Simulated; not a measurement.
## HfO2 (P2_1/c): V_O (site 2), q = −1

How does the lattice of HfO2 (P2_1/c) respond to V_O (site 2) at charge −1, and which states lie at the filling edge? The model is a cell of 96 host atoms with 1 O taken out.

Method: plane-wave PAW DFT, r2SCAN and PBEsol; relaxation and single points of a defect supercell at fixed charge in a uniform background.

This is a report of a sequence of runs, with most program output left out.

## 1. Set-up

The cell holds 95 atoms: 32 Hf and 63 O. Cell: a = 10.229 Å, b = 10.363 Å, c = 10.593 Å, α = 90.0°, β = 99.5°, γ = 90.0°. It derives from HfO2 (space group P2_1/c). Nearest the centre at fractional (0.724, 0.371, 0.489): Hf49 at 2.14 Å, Hf50 at 2.16 Å, Hf87 at 2.24 Å, Hf62 at 2.25 Å, O69 at 2.53 Å, O66 at 2.57 Å, O55 at 2.65 Å, O67 at 2.65 Å. The cell carries charge −1.

Screening for the image-charge correction: ε∞ = principal values (4.68, 5.06, 5.10), ε0 = principal values (15.30, 19.46, 21.76), computed on the host (DFPT, PBEsol, on the r2SCAN cell), and a cell off the functional's own equilibrium shifts the ionic part.

The cell's shortest repeat is 10.2 Å.

The run is spin-polarised, with the moment locked to 1 μB.

## 2. Relaxing the atoms, r2SCAN

Each atom starts 0.05 Å or so off its site in a random direction. Forces are taken at one point at (¼, ¼, ¼). The cell holds 1 electron more than the neutral one, with a uniform background that keeps it neutral on the whole. The electron count is odd, so at least one spin is unpaired; this run locks the moment at 1 μB.

File qm1_M1.relax/input.yaml:

```yaml
crystal:
  lattice:
    - [10.22945049, 0.0, 0.00878192]
    - [0.0, 10.36262867, 0.0]
    - [-1.7504376, 0.0, 10.44767514]
  atoms:
    - { symbol: Hf, position: [0.13808867, 0.22908642, 0.35413071] }
    - { symbol: Hf, position: [0.36191133, 0.47908642, 0.39586929] }
    - { symbol: Hf, position: [0.36191133, 0.27091358, 0.14586929] }
[... 1 atom line left out ...]
    - { symbol: O, position: [0.22399849, 0.37118579, 0.48921096] }
[... 4 atom lines left out ...]
    - { symbol: O, position: [0.46502867, 0.41673768, 0.07786839] }
    - { symbol: O, position: [0.46502867, 0.33326232, 0.32786839] }
    - { symbol: O, position: [0.03497133, 0.08326232, 0.42213161] }
[... 2 atom lines left out ...]
    - { symbol: Hf, position: [0.36191133, 0.27091358, 0.64586929] }
[... 3 atom lines left out ...]
    - { symbol: O, position: [0.27600151, 0.12881421, 0.51078904] }
[... 1 atom line left out ...]
    - { symbol: O, position: [0.03497133, 0.16673768, 0.67213161] }
    - { symbol: O, position: [0.46502867, 0.41673768, 0.57786839] }
    - { symbol: O, position: [0.46502867, 0.33326232, 0.82786839] }
[... 12 atom lines left out ...]
    - { symbol: O, position: [0.03497133, 0.58326232, 0.42213161] }
[... 3 atom lines left out ...]
    - { symbol: Hf, position: [0.13808867, 0.52091358, 0.60413071] }
[... 4 atom lines left out ...]
    - { symbol: O, position: [0.03497133, 0.66673768, 0.67213161] }
[... 3 atom lines left out ...]
    - { symbol: Hf, position: [0.63808867, 0.22908642, 0.35413071] }
    - { symbol: Hf, position: [0.86191133, 0.47908642, 0.39586929] }
    - { symbol: Hf, position: [0.86191133, 0.27091358, 0.14586929] }
[... 1 atom line left out ...]
    - { symbol: O, position: [0.77600151, 0.12118579, 0.26078904] }
[... 1 atom line left out ...]
    - { symbol: O, position: [0.72399849, 0.37881421, 0.23921096] }
    - { symbol: O, position: [0.53497133, 0.16673768, 0.17213161] }
[... 1 atom line left out ...]
    - { symbol: O, position: [0.96502867, 0.33326232, 0.32786839] }
    - { symbol: O, position: [0.53497133, 0.08326232, 0.42213161] }
    - { symbol: Hf, position: [0.63808867, 0.22908642, 0.85413071] }
    - { symbol: Hf, position: [0.86191133, 0.47908642, 0.89586929] }
    - { symbol: Hf, position: [0.86191133, 0.27091358, 0.64586929] }
    - { symbol: Hf, position: [0.63808867, 0.02091358, 0.60413071] }
[... 1 atom line left out ...]
    - { symbol: O, position: [0.77600151, 0.12118579, 0.76078904] }
    - { symbol: O, position: [0.77600151, 0.12881421, 0.51078904] }
    - { symbol: O, position: [0.72399849, 0.37881421, 0.73921096] }
    - { symbol: O, position: [0.53497133, 0.16673768, 0.67213161] }
    - { symbol: O, position: [0.96502867, 0.41673768, 0.57786839] }
    - { symbol: O, position: [0.96502867, 0.33326232, 0.82786839] }
[... 1 atom line left out ...]
    - { symbol: Hf, position: [0.63808867, 0.72908642, 0.35413071] }
    - { symbol: Hf, position: [0.86191133, 0.97908642, 0.39586929] }
[... 1 atom line left out ...]
    - { symbol: Hf, position: [0.63808867, 0.52091358, 0.10413071] }
    - { symbol: O, position: [0.72399849, 0.87118579, 0.48921096] }
    - { symbol: O, position: [0.77600151, 0.62118579, 0.26078904] }
[... 2 atom lines left out ...]
    - { symbol: O, position: [0.53497133, 0.66673768, 0.17213161] }
[... 2 atom lines left out ...]
    - { symbol: O, position: [0.53497133, 0.58326232, 0.42213161] }
[... 2 atom lines left out ...]
    - { symbol: Hf, position: [0.86191133, 0.77091358, 0.64586929] }
    - { symbol: Hf, position: [0.63808867, 0.52091358, 0.60413071] }
[... 1 atom line left out ...]
    - { symbol: O, position: [0.77600151, 0.62118579, 0.76078904] }
    - { symbol: O, position: [0.77600151, 0.62881421, 0.51078904] }
[... 1 atom line left out ...]
    - { symbol: O, position: [0.53497133, 0.66673768, 0.67213161] }
[... 2 atom lines left out ...]
    - { symbol: O, position: [0.53497133, 0.58326232, 0.92213161] }
  host:
    repeats: [2, 2, 2]
    atoms:
      - { symbol: Hf, position: [0.27617734, 0.45817284, 0.70826142] }
      - { symbol: Hf, position: [0.72382266, 0.95817284, 0.79173858] }
      # ... 10 more atoms of the perfect host
total_charge: -1
basis:
  ecutwfc: 500
  xc_grid: 2
hamiltonian:
  xc: r2scan
  pseudopotentials: { kind: paw, paw: { folder: soft_1 } }
kpoints:
  mp_grid: { grid: [1, 1, 1], shift: [0.25, 0.25, 0.25] }
magnetization:
  spin_polarized: true
  initial_magnetization: 1
  spin_locking: { lock_magnetization: hard }
scf:
  occupations: { method: fixed }
  max_iter: 100
output:
  forces: true
  charged_corrections:
    epsilon: [[5.04, 0.0, 0.14], [0.0, 5.06, 0.0], [0.14, 0.0, 4.74]]
    static_epsilon: [[21.35, 0.0, 1.58], [0.0, 19.46, 0.0], [1.58, 0.0, 15.71]]
    defect_position: [0.723998, 0.371186, 0.489211]
relax:
  f_tol: 0.02
  max_steps: 80
  random_displacement: { amplitude: 0.05, seed: 2391 }
checkpoint:
  write: "../qm1_M1.relax.run"
  compress: false
  write_wavefunctions: true
  write_every: 100000
```

On the command line:

```sh
$ dft run input.yaml --threads 32 --pin off --max-ram 56524MiB --backend cuda --events-out ev --progress --plain --runs-dir out --max-vram 78GiB
```

Wall time 22 s (1 × NVIDIA GB200 with 32 threads of Arm Neoverse V2, shared host); peak memory 4.2 GiB; 72 s of CPU time.

Relaxation path:

```
step  energy less that of the first step (eV)  largest force component (eV/Å)
   1                                   0.0000                          1.9603
   2                                  -1.6148                          1.0319
   3                                  -2.1032                          1.3393
   4                                  -2.3925                          0.3078
   5                                  -2.4130                          0.3162
   6                                  -2.4242                          0.2126
   7                                  -2.4342                          0.0559
   8                                  -2.4344                          0.0621
   9                                  -2.4341                          0.0748
  10                                  -2.4360                          0.0092
```

Relaxation step 9 was tried and not accepted.

The atoms that moved most (Å, from the sites as typed, ahead of the random displacement, the mean shift of all atoms taken out):

| atom | dx | dy | dz | length |
| --- | --- | --- | --- | --- |
| Hf50 | -0.060 | -0.084 | 0.046 | 0.113 |
| Hf49 | 0.064 | 0.047 | 0.055 | 0.097 |
| O58 | 0.066 | 0.032 | -0.054 | 0.091 |
| Hf62 | -0.010 | -0.005 | -0.068 | 0.069 |
| O69 | -0.031 | 0.036 | 0.035 | 0.059 |
| O67 | 0.001 | -0.018 | -0.048 | 0.051 |
| O66 | -0.033 | -0.035 | 0.015 | 0.050 |
| O68 | -0.028 | -0.014 | 0.021 | 0.038 |

The largest force component ends at 0.0092 eV/Å, within the tolerance of 0.02 eV/Å. The energy fell by 2.44 eV, counted from the randomly displaced start.

The atoms nearest to the centre after the run:

```csv
atom,distance (Å)
Hf49,2.049
Hf50,2.059
Hf62,2.198
Hf87,2.228
O69,2.530
O66,2.598
O67,2.602
O55,2.637
```

## 3. Single point

Defect states can disperse in a cell of this size, so the energy is taken again at a 2×2×2 shifted mesh, on the relaxed structure. This run also reports how far each state near the gap is spread, and the spin density at the nuclei.

The sampling is now a 2×2×2 shifted mesh.

File qm1_M1.point/input.yaml:

```yaml
crystal:
  checkpoint: "../qm1_M1.relax.run"
  host: checkpoint
total_charge: -1
basis:
  ecutwfc: 500
  xc_grid: 2
hamiltonian:
  xc: r2scan
  pseudopotentials: { kind: paw, paw: { folder: soft_1 } }
kpoints:
  mp_grid: { grid: [2, 2, 2], shift: [0.5, 0.5, 0.5] }
magnetization:
  spin_polarized: true
  initial_magnetization: 1
  spin_locking: { lock_magnetization: hard }
scf:
  occupations: { method: fermi_dirac, width: 0.01 }
  max_iter: 100
output:
  forces: true
  eigenvalues: true
  charged_corrections:
    epsilon: [[5.04, 0.0, 0.14], [0.0, 5.06, 0.0], [0.14, 0.0, 4.74]]
    static_epsilon: [[21.35, 0.0, 1.58], [0.0, 19.46, 0.0], [1.58, 0.0, 15.71]]
    defect_position: [0.723998, 0.371186, 0.489211]
  eigenstates: { localisation: true }
  populations: true
  efg: {}
checkpoint:
  read: "../qm1_M1.relax.run"
  write: "../qm1_M1.point.run"
  compress: false
  write_wavefunctions: false
  write_every: 100000
```

Wall time 17 s (1 × NVIDIA GB200 with 32 threads); peak memory 5.1 GiB; 4.4 min of CPU time.

Under r2SCAN at a 2×2×2 shifted mesh the largest force component on this structure is 0.02 eV/Å.

States next to the filling edge at the first k-point, on the run's own zero (eigenstates.tsv). The participation number counts the atoms that a state is spread over, of 95; bands count from 0.

```
spin  band  energy (eV)  occupation  participation  largest share on  share
down   599       12.069        1.00           42.4               O58   0.06
down   600       12.124        1.00           62.5               O59   0.03
down   601       12.183        1.00           40.5               O70   0.04
down   602       12.384        1.00           34.2               O36   0.06
down   603       12.415        1.00           37.7               O59   0.05
down   604       15.042        1.00            7.9              Hf50   0.20
down   605       17.184        0.00           38.1              Hf49   0.08
down   606       17.280        0.00           52.4              Hf50   0.06
down   607       17.443        0.00           42.1              Hf49   0.07
down   608       17.481        0.00           63.0              Hf40   0.04
down   609       17.615        0.00           58.7              Hf60   0.04
  up   600       12.121        1.00           62.2               O59   0.03
  up   601       12.179        1.00           40.7               O70   0.04
  up   602       12.378        1.00           32.8               O36   0.06
  up   603       12.410        1.00           35.4               O59   0.05
  up   604       14.772        1.00            8.2              Hf50   0.20
  up   605       16.552        1.00           10.4              Hf50   0.20
  up   606       17.204        0.00           42.2              Hf87   0.07
  up   607       17.357        0.00           58.9              Hf51   0.04
  up   608       17.465        0.00           65.9              Hf40   0.03
  up   609       17.593        0.00           59.5              Hf60   0.04
  up   610       17.627        0.00           55.0              Hf74   0.05
```

Under r2SCAN at the first k-point of a 2×2×2 shifted mesh, the highest filled state is spin up, spread over 10 of 95 atoms, and the lowest empty one, 0.63 eV above it, is spin down, spread over 38 of 95 atoms.

The largest moments in the atoms' spheres: Hf50 0.08, Hf49 0.07, Hf62 0.03, Hf87 0.02, O66 0.02, O58 0.02 μB.

Isotropic hyperfine couplings from the contact spin densities (Fermi contact term with core polarisation, no dipolar part), the largest:

```
atom  isotope  distance from the centre (Å)  contact spin density (e/Å³)  A (MHz)
Hf87    177Hf                          2.23                         1.87     50.2
Hf49    177Hf                          2.05                       -0.906    -24.4
Hf63    177Hf                          3.97                        0.671     18.0
Hf50    177Hf                          2.06                       -0.671    -18.0
Hf62    177Hf                          2.20                       -0.480    -12.9
 O92      17O                          4.27                       0.0862     -7.7
 O66      17O                          2.60                       0.0828     -7.4
 O58      17O                          3.33                       0.0767     -6.9
Hf75    177Hf                          4.31                        0.216      5.8
Hf51    177Hf                          4.24                        0.188      5.0
```

## 4. Single point, PBEsol

PBEsol on the same structure is run to see how far the result rests on the functional, though not on the errors that semilocal functionals share; the sampling changes too, to one point at (¼, ¼, ¼), so differences hold both changes.

The sampling is now one point at (¼, ¼, ¼).

File qm1_M1.pbesol/input.yaml:

```yaml
crystal:
  checkpoint: "../qm1_M1.relax.run"
  host: checkpoint
total_charge: -1
basis:
  ecutwfc: 420
  xc_grid: 2
hamiltonian:
  xc: pbesol
  pseudopotentials: { kind: paw, paw: { folder: soft_1 }, xc_functional: pbe }
kpoints:
  mp_grid: { grid: [1, 1, 1], shift: [0.25, 0.25, 0.25] }
magnetization:
  spin_polarized: true
  initial_magnetization: 1
  spin_locking: { lock_magnetization: hard }
scf:
  occupations: { method: fermi_dirac, width: 0.01 }
  max_iter: 100
output:
  forces: true
  eigenvalues: true
  charged_corrections:
    epsilon: [[5.04, 0.0, 0.14], [0.0, 5.06, 0.0], [0.14, 0.0, 4.74]]
    static_epsilon: [[21.35, 0.0, 1.58], [0.0, 19.46, 0.0], [1.58, 0.0, 15.71]]
    defect_position: [0.723998, 0.371186, 0.489211]
checkpoint:
  write: "../qm1_M1.pbesol.run"
  compress: false
  write_wavefunctions: false
  write_every: 100000
```

The job ended after 3.8 s (1 × NVIDIA GB200 with 32 threads; peak memory 1.5 GiB; 14 s of CPU time).

Under PBEsol at one point at (¼, ¼, ¼) the largest force component on this structure is 0.22 eV/Å, so it isn't at rest in these settings. Filled and empty levels lie 0.34 eV apart, against 0.63 eV under r2SCAN at the same k-points.

The largest moments in the atoms' spheres: Hf50 0.08, Hf49 0.07, Hf62 0.04, O66 0.02, Hf87 0.02, O58 0.01 μB.

From the caveats of place-levels on the r2SCAN run of this state at a 2×2×2 shifted mesh, each cut to its opening words:

- charge −1 (1 μB): flagged: stability check not made

## 5. Results

```
charge                                                                 : −1
total moment                                                           : 1.00 μB, locked in the input
energy gained in the first finished relaxation of this state as set up : 2.44 eV, from the randomly displaced start
largest displacement from the ideal sites (r2SCAN)                     : 0.11 Å
atoms nearest to the centre (r2SCAN)                                   : Hf 2.05, Hf 2.06, Hf 2.20, Hf 2.23, O 2.53, O 2.60, O 2.60, O 2.64 Å
correction by place-levels, image charge and alignment (r2SCAN)        : 0.17 eV
highest filled state at the first k-point                              : spin up, spread over 10 of 95 atoms
lowest empty state at the first k-point                                : 0.63 eV above it, spin down, spread over 38 of 95 atoms
largest contact hyperfine coupling                                     : 50 MHz (177Hf, Hf87)
```

In words: At charge −1 the cell relaxes by 2.44 eV from its start (a figure that depends in part on that start) in its first finished relaxation; after the last one (r2SCAN) atoms stand up to 0.11 Å from the ideal sites; at the first k-point the highest filled state is spread over 10 of 95 atoms and the lowest empty one lies 0.63 eV above it. place-levels (r2SCAN) holds charge −1 at 1 μB, and puts (0/−1) at 4.46 eV above the valence top, with a gap of 4.60 eV. The energy fell by 2.436 eV from the randomly displaced start; against the sites as typed, Hf50 ends farthest off, by 0.11 Å, once the mean shift is taken out. Against a neutral run at the same places, place-levels reads the difference in charge as narrow (1.32 Å where it is widest against the cell, wide from 1.75 Å); the carrier so read can be that of either run. Limits: r2SCAN makes the gap too small and tends to spread out bound carriers; spin–orbit coupling, which can matter with heavy atoms, is left out.

[Logs are printed without paths, hosts, clocks, repeated set-up lines and the standing remarks that a program may print on its own settings, such as how far it seeks lower states.]

[Hosts, paths, dates, database ids (printed as entryN), source tags and the programs' standing remarks are cut or masked in the printed files.]

[A defect's name tells the site on which it was built; relaxed atoms can leave that site.]

[For some hosts the program warned that the k-mesh of the response run may be too coarse for force constants and the static dielectric constant; such warnings are not shown here.]
